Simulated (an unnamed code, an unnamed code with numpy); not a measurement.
# Ga2O3: deformation potentials from strained cells, part 2 of 2

Aim: how do the band edges of Ga2O3 move and split under small strains? The cell was relaxed beforehand at this level; its volume lies 4.2 % under that of the starting entry.

unnamed code; DFT PBEsol, scalar-relativistic, plane waves, PAW; PAW set soft_1.

So far. Step 5 (Strained cell: uniform, -0.5 %): The pressure is 3.10 GPa.

## Step 8: Strained cell: along y, +0.5 %

A stretch along y gives the potentials and stresses for that axis.

The cell differs from the one that the last finished run ended in (a 4.841 → 4.865 Å, b 4.841 → 4.865 Å).

input.yaml

```yaml
crystal:
  lattice:
    - [1.3945063439, -4.6610324704, 0.0]
    - [1.3945063439, 4.6610324704, 0.0]
    - [0.0, 0.0, 7.1493966736]
  atoms:
    - { symbol: Ga, position: [0.2483981995, 0.7516018005, 0.75] }
    - { symbol: Ga, position: [0.7516018005, 0.2483981995, 0.25] }
    - { symbol: Ga, position: [0.0, 0.0, 0.0] }
    - { symbol: Ga, position: [0.0, 0.0, 0.5] }
    - { symbol: O, position: [0.3618103884, 0.6381896116, 0.42580924] }
    - { symbol: O, position: [0.6381896116, 0.3618103884, 0.57419076] }
    - { symbol: O, position: [0.6381896116, 0.3618103884, 0.92580924] }
    - { symbol: O, position: [0.3618103884, 0.6381896116, 0.07419076] }
    - { symbol: O, position: [0.1052975012, 0.8947024988, 0.25] }
    - { symbol: O, position: [0.8947024988, 0.1052975012, 0.75] }
kpoints:
  mp_grid: { grid: [8, 8, 4] }
hamiltonian:
  xc: pbesol
  pseudopotentials: { kind: paw, paw: { folder: soft_1 }, xc_functional: pbe }
scf:
  occupations: { method: gaussian, width: 0.01 }
  n_extra_bands: 10
output:
  forces: true
  stress: true
  eigenvalues: true
  eigenstates:
    kpoints:
      - [0.0, 0.0, 0.0]
      - [-0.057208004, -0.056164677, 0.0]
      - [-0.056164677, -0.057208004, 0.0]
  write_potential: true
  volumetric_format: npy
basis:
  ecutwfc: 600.0
relax:
  adjacent_minimum: "off"
  f_tol: 0.002
  max_steps: 30
```

Run with:

```sh
$ dft run input.yaml --threads 8 --pin off --max-ram 16384MiB --backend cpu --events-out ev --progress --plain --runs-dir out
```

Numbers of over 12 decimals in the logs are rounded to 6 here.

The log of the run:

```text
[...]
Crystal: 10 atoms, lattice volume = 92.940 Å³
Basis set: ecut = 600 eV, 3099 PW (Γ), exchange–correlation on 80×80×120 points (8 copies of the dense FFT grid, shifted against one another)
Bands: 54, of which v1, the nominal top of the filled ones, is band 44 counted from 1 (43 counted from 0)
Symmetry: 8 space group operations
[...]
- { symbol: Ga, position: [0, 0, 0] }
    - { symbol: Ga, position: [0, 0, 0.500000] }
    - { symbol: O, position: [0.362063, 0.637937, 0.425874] }
    - { symbol: O, position: [0.637937, 0.362063, 0.574126] }
    - { symbol: O, position: [0.637937, 0.362063, 0.925874] }
    - { symbol: O, position: [0.362063, 0.637937, 0.074126] }
    - { symbol: O, position: [0.105773, 0.894227, 0.250000] }
    - { symbol: O, position: [0.894227, 0.105773, 0.750000] }
[key lines of the parts left out:]
SCF converged after 5 iterations
Free energy (F): -18339.370087 eV
Fermi energy:    11.124540 eV
P = ⅓ Tr σ = -0.9862 GPa (-9.862 kbar)
```

Elapsed: 30 s, on 8 threads of Arm Neoverse V1, shared host; peak memory 0.97 GiB.

From the run's Fermi level; bands 1 to 44 are filled. Levels at the listed points:

```
     k1       k2  k3  band 42 (eV)  band 43 (eV)  band 44 (eV)  band 45 (eV)  band 46 (eV)  band 47 (eV)
      0        0   0        -1.635         -1.25       -0.7606        0.7213         3.553         5.392
-0.0572  -0.0562   0        -1.459        -1.238       -0.7146         1.711          4.05         5.776
-0.0562  -0.0572   0        -1.459        -1.238       -0.7146         1.711          4.05         5.776
```

## Step 9: Strained cell: along y, -0.5 %

The same strain reversed: the difference of the two runs gives the linear term.

The cell differs from the one that the last finished run ended in (a 4.865 → 4.821 Å, b 4.865 → 4.821 Å, γ 146.7 → 146.4°).

Changes to input.yaml since step 8:

```diff
@@ -2,4 +2,4 @@
   lattice:
-    - [1.3945063439, -4.6610324704, 0.0]
-    - [1.3945063439, 4.6610324704, 0.0]
+    - [1.3945063439, -4.6146540379, 0.0]
+    - [1.3945063439, 4.6146540379, 0.0]
     - [0.0, 0.0, 7.1493966736]
```

The log of the run:

```text
[...]
Crystal: 10 atoms, lattice volume = 92.015 Å³
Basis set: ecut = 600 eV, 3071 PW (Γ), exchange–correlation on 80×80×120 points (8 copies of the dense FFT grid, shifted against one another)
Bands: 54, of which v1, the nominal top of the filled ones, is band 44 counted from 1 (43 counted from 0)
Symmetry: 8 space group operations
[...]
- { symbol: Ga, position: [0.751612, 0.248388, 0.25] }
    - { symbol: Ga, position: [0, 0, 0] }
    - { symbol: Ga, position: [0, 0, 0.5] }
    - { symbol: O, position: [0.361559, 0.638441, 0.425752] }
    - { symbol: O, position: [0.638441, 0.361559, 0.574248] }
    - { symbol: O, position: [0.638441, 0.361559, 0.925752] }
    - { symbol: O, position: [0.361559, 0.638441, 0.074248] }
    - { symbol: O, position: [0.104815, 0.895185, 0.25] }
    - { symbol: O, position: [0.895185, 0.104815, 0.750000] }
[key lines of the parts left out:]
SCF converged after 4 iterations
Free energy (F): -18339.370038 eV
Fermi energy:    11.324052 eV
P = ⅓ Tr σ = 1.0147 GPa (10.147 kbar)
```

Elapsed: 28 s, on 8 threads; peak memory 0.96 GiB; 3.4 min of CPU time.

From the run's Fermi level; bands 1 to 44 are filled. Levels at the listed points:

```
     k1       k2  k3  band 42 (eV)  band 43 (eV)  band 44 (eV)  band 45 (eV)  band 46 (eV)  band 47 (eV)
      0        0   0        -1.614        -1.334       -0.8101        0.7667         3.549         5.465
-0.0572  -0.0562   0         -1.44        -1.321       -0.7605         1.752         4.058         5.854
-0.0562  -0.0572   0         -1.44        -1.321       -0.7605         1.752         4.058         5.854
```

## Step 10: Strained cell: along z, +0.5 %

A stretch along z gives the potentials and stresses for that axis.

The cell differs from the one that the last finished run ended in (a 4.821 → 4.843 Å, b 4.821 → 4.843 Å, c 7.149 → 7.185 Å).

Changes to input.yaml since step 9:

```diff
@@ -2,5 +2,5 @@
   lattice:
-    - [1.3945063439, -4.6146540379, 0.0]
-    - [1.3945063439, 4.6146540379, 0.0]
-    - [0.0, 0.0, 7.1493966736]
+    - [1.3945063439, -4.6378432541, 0.0]
+    - [1.3945063439, 4.6378432541, 0.0]
+    - [0.0, 0.0, 7.1851436569]
   atoms:
```

The log of the run:

```text
[...]
Crystal: 10 atoms, lattice volume = 92.940 Å³
Basis set: ecut = 600 eV, 3127 PW (Γ), exchange–correlation on 80×80×120 points (8 copies of the dense FFT grid, shifted against one another)
Bands: 54, of which v1, the nominal top of the filled ones, is band 44 counted from 1 (43 counted from 0)
Symmetry: 8 space group operations
[...]
- { symbol: Ga, position: [0, 0, 0] }
    - { symbol: Ga, position: [0, 0, 0.500000] }
    - { symbol: O, position: [0.362151, 0.637849, 0.425366] }
    - { symbol: O, position: [0.637849, 0.362151, 0.574634] }
    - { symbol: O, position: [0.637849, 0.362151, 0.925366] }
    - { symbol: O, position: [0.362151, 0.637849, 0.074634] }
    - { symbol: O, position: [0.105805, 0.894195, 0.250000] }
    - { symbol: O, position: [0.894195, 0.105805, 0.750000] }
[key lines of the parts left out:]
SCF converged after 5 iterations
Free energy (F): -18339.371238 eV
Fermi energy:    11.122504 eV
P = ⅓ Tr σ = -0.7647 GPa (-7.647 kbar)
```

The job ended after 23 s (8 threads; peak memory 0.96 GiB).

From the run's Fermi level; bands 1 to 44 are filled. Levels at the listed points:

```
     k1       k2  k3  band 42 (eV)  band 43 (eV)  band 44 (eV)  band 45 (eV)  band 46 (eV)  band 47 (eV)
      0        0   0        -1.599        -1.298       -0.7696        0.7346         3.556         5.397
-0.0572  -0.0562   0        -1.424        -1.284        -0.728         1.724         4.058         5.786
-0.0562  -0.0572   0        -1.424        -1.284        -0.728         1.724         4.058         5.786
```

## Step 11: Strained cell: along z, -0.5 %

The same strain reversed: the difference of the two runs gives the linear term.

The cell differs from the one that the last finished run ended in (c 7.185 → 7.114 Å).

Changes to input.yaml since step 10:

```diff
@@ -4,3 +4,3 @@
     - [1.3945063439, 4.6378432541, 0.0]
-    - [0.0, 0.0, 7.1851436569]
+    - [0.0, 0.0, 7.1136496902]
   atoms:
```

The log of the run:

```text
[...]
Crystal: 10 atoms, lattice volume = 92.015 Å³
Basis set: ecut = 600 eV, 3071 PW (Γ), exchange–correlation on 80×80×120 points (8 copies of the dense FFT grid, shifted against one another)
Bands: 54, of which v1, the nominal top of the filled ones, is band 44 counted from 1 (43 counted from 0)
Symmetry: 8 space group operations
[...]
- { symbol: Ga, position: [0.751202, 0.248798, 0.25] }
    - { symbol: Ga, position: [0, 0, 0] }
    - { symbol: Ga, position: [0, 0, 0.5] }
    - { symbol: O, position: [0.361476, 0.638524, 0.426253] }
    - { symbol: O, position: [0.638524, 0.361476, 0.573747] }
    - { symbol: O, position: [0.638524, 0.361476, 0.926253] }
    - { symbol: O, position: [0.361476, 0.638524, 0.073747] }
    - { symbol: O, position: [0.104808, 0.895192, 0.25] }
    - { symbol: O, position: [0.895192, 0.104808, 0.75] }
[key lines of the parts left out:]
SCF converged after 4 iterations
Free energy (F): -18339.371213 eV
Fermi energy:    11.326020 eV
P = ⅓ Tr σ = 0.8039 GPa (8.039 kbar)
```

The job ended after 21 s (8 threads; peak memory 0.96 GiB; 2.6 min of CPU time).

From the run's Fermi level; bands 1 to 44 are filled. Levels at the listed points:

```
     k1       k2  k3  band 42 (eV)  band 43 (eV)  band 44 (eV)  band 45 (eV)  band 46 (eV)  band 47 (eV)
      0        0   0        -1.655        -1.286       -0.8026        0.7545         3.547         5.459
-0.0572  -0.0562   0        -1.475        -1.274       -0.7483          1.74         4.051         5.844
-0.0562  -0.0572   0        -1.475        -1.274       -0.7483          1.74         4.051         5.844
```

## Step 12: Deformation potentials

Levels of different cells share no zero. Differences between bands need none; single edges are taken against the potential at the nuclei.

This step: DFT PBEsol, scalar-relativistic, plane waves, PAW; PAW set soft_1 (unnamed code with numpy post-processing).

Numbers from this step:

- modulus for uniform scaling (Voigt): 198.2 GPa
- conduction volume potential: -8.033 eV, from the electrostatic potential at the nuclei
- valence volume potential: 0.697 eV, from the electrostatic potential at the nuclei
- longitudinal constants: 497.1, 390.4, 229.2 GPa, along x, y and z of the run's Cartesian frame, ions relaxed
- effective acoustic potentials: 8.61, 1.21 eV, electrons and holes, as the scattering model takes them: the volume part, with a shear part where a uniaxial potential or b and d were obtained; below cubic symmetry the r.m.s. over the strain directions that were run, each counted once
- bulk modulus: 182.1 GPa
- volume deformation potential of the gap: -8.731 eV, dE_gap/dlnV
- pressure coefficient of the gap: 37.9 meV/GPa

Central differences at +-0.005; hydro per unit volume strain; mean over a degenerate set; potential at the nuclei: smooth potential under a Gaussian of 0.2 Å, mean over atoms; neither reference gives absolute potentials. Deformation, by row:

```
strain        band           point  kx (Å⁻¹)  ky (Å⁻¹)  kz (Å⁻¹)  dE/d(strain), from the electrostatic potential at the nuclei (eV)  the same from the deepest semicore band (eV)  lowest branch less the mean (eV)  highest branch less the mean (eV)
 hydro  conduction               Γ         0         0         0                                                             -8.033                                             -                                 -                                  -
 hydro     valence  Γ-SIGMA_0 0.21    -0.255     0.001         0                                                              0.697                                             -                                 -                                  -
    xx  conduction               Γ         0         0         0                                                             -12.12                                             -                                 -                                  -
    xx     valence  Γ-SIGMA_0 0.21    -0.255     0.001         0                                                              0.885                                             -                                 -                                  -
    yy  conduction               Γ         0         0         0                                                             -7.347                                             -                                 -                                  -
    yy     valence  Γ-SIGMA_0 0.21    -0.255     0.001         0                                                              1.786                                             -                                 -                                  -
    zz  conduction               Γ         0         0         0                                                             -4.641                                             -                                 -                                  -
    zz     valence  Γ-SIGMA_0 0.21    -0.255     0.001         0                                                             -0.629                                             -                                 -                                  -
```

One per cent more volume, by uniform scaling, moves the gap of 1.48 eV by -87 meV.

## Step 13: Outcome

* modulus for uniform scaling (Voigt): 198.2 GPa
* conduction volume potential: -8.033 eV, from the electrostatic potential at the nuclei
* valence volume potential: 0.697 eV, from the electrostatic potential at the nuclei
* longitudinal constants: 497.1, 390.4, 229.2 GPa, along x, y and z of the run's Cartesian frame, ions relaxed
* effective acoustic potentials: 8.61, 1.21 eV, electrons and holes, as the scattering model takes them: the volume part, with a shear part where a uniaxial potential or b and d were obtained; below cubic symmetry the r.m.s. over the strain directions that were run, each counted once
* bulk modulus: 182.1 GPa
* volume deformation potential of the gap: -8.731 eV, dE_gap/dlnV
* pressure coefficient of the gap: 37.9 meV/GPa

**Reading.** The gap changes by -8.73 eV per unit of uniform volume strain, and by 38 meV per GPa of hydrostatic pressure. Uniform shrinking of the cell opens the gap. Pressure strains the axes unevenly, so the pressure coefficient follows from the strain along each axis and is not the volume potential over the bulk modulus. Differences between bands need no reference. Shifts of a single edge depend on the reference, and the one used here is not absolute. Spin–orbit coupling is left out, which can shift and split bands of the heavier elements. A zone-centre mode is imaginary: this structure is unstable and would distort. The PAW files were made for PBE, whichever functional acts on the valence electrons. Below cubic symmetry pressure strains the axes unequally, so the pressure coefficient is built from the potentials along the axes and differs from −a/B.

[Launcher and loader lines and one remark on files are left out of these logs.]

[Logs are printed without paths, hosts, clocks, repeated set-up lines and the standing remarks that a program may print on its own settings, such as how far it seeks lower states.]

[Hosts, paths, dates, database ids (printed as entryN), source tags and the programs' standing remarks are cut or masked in the printed files.]
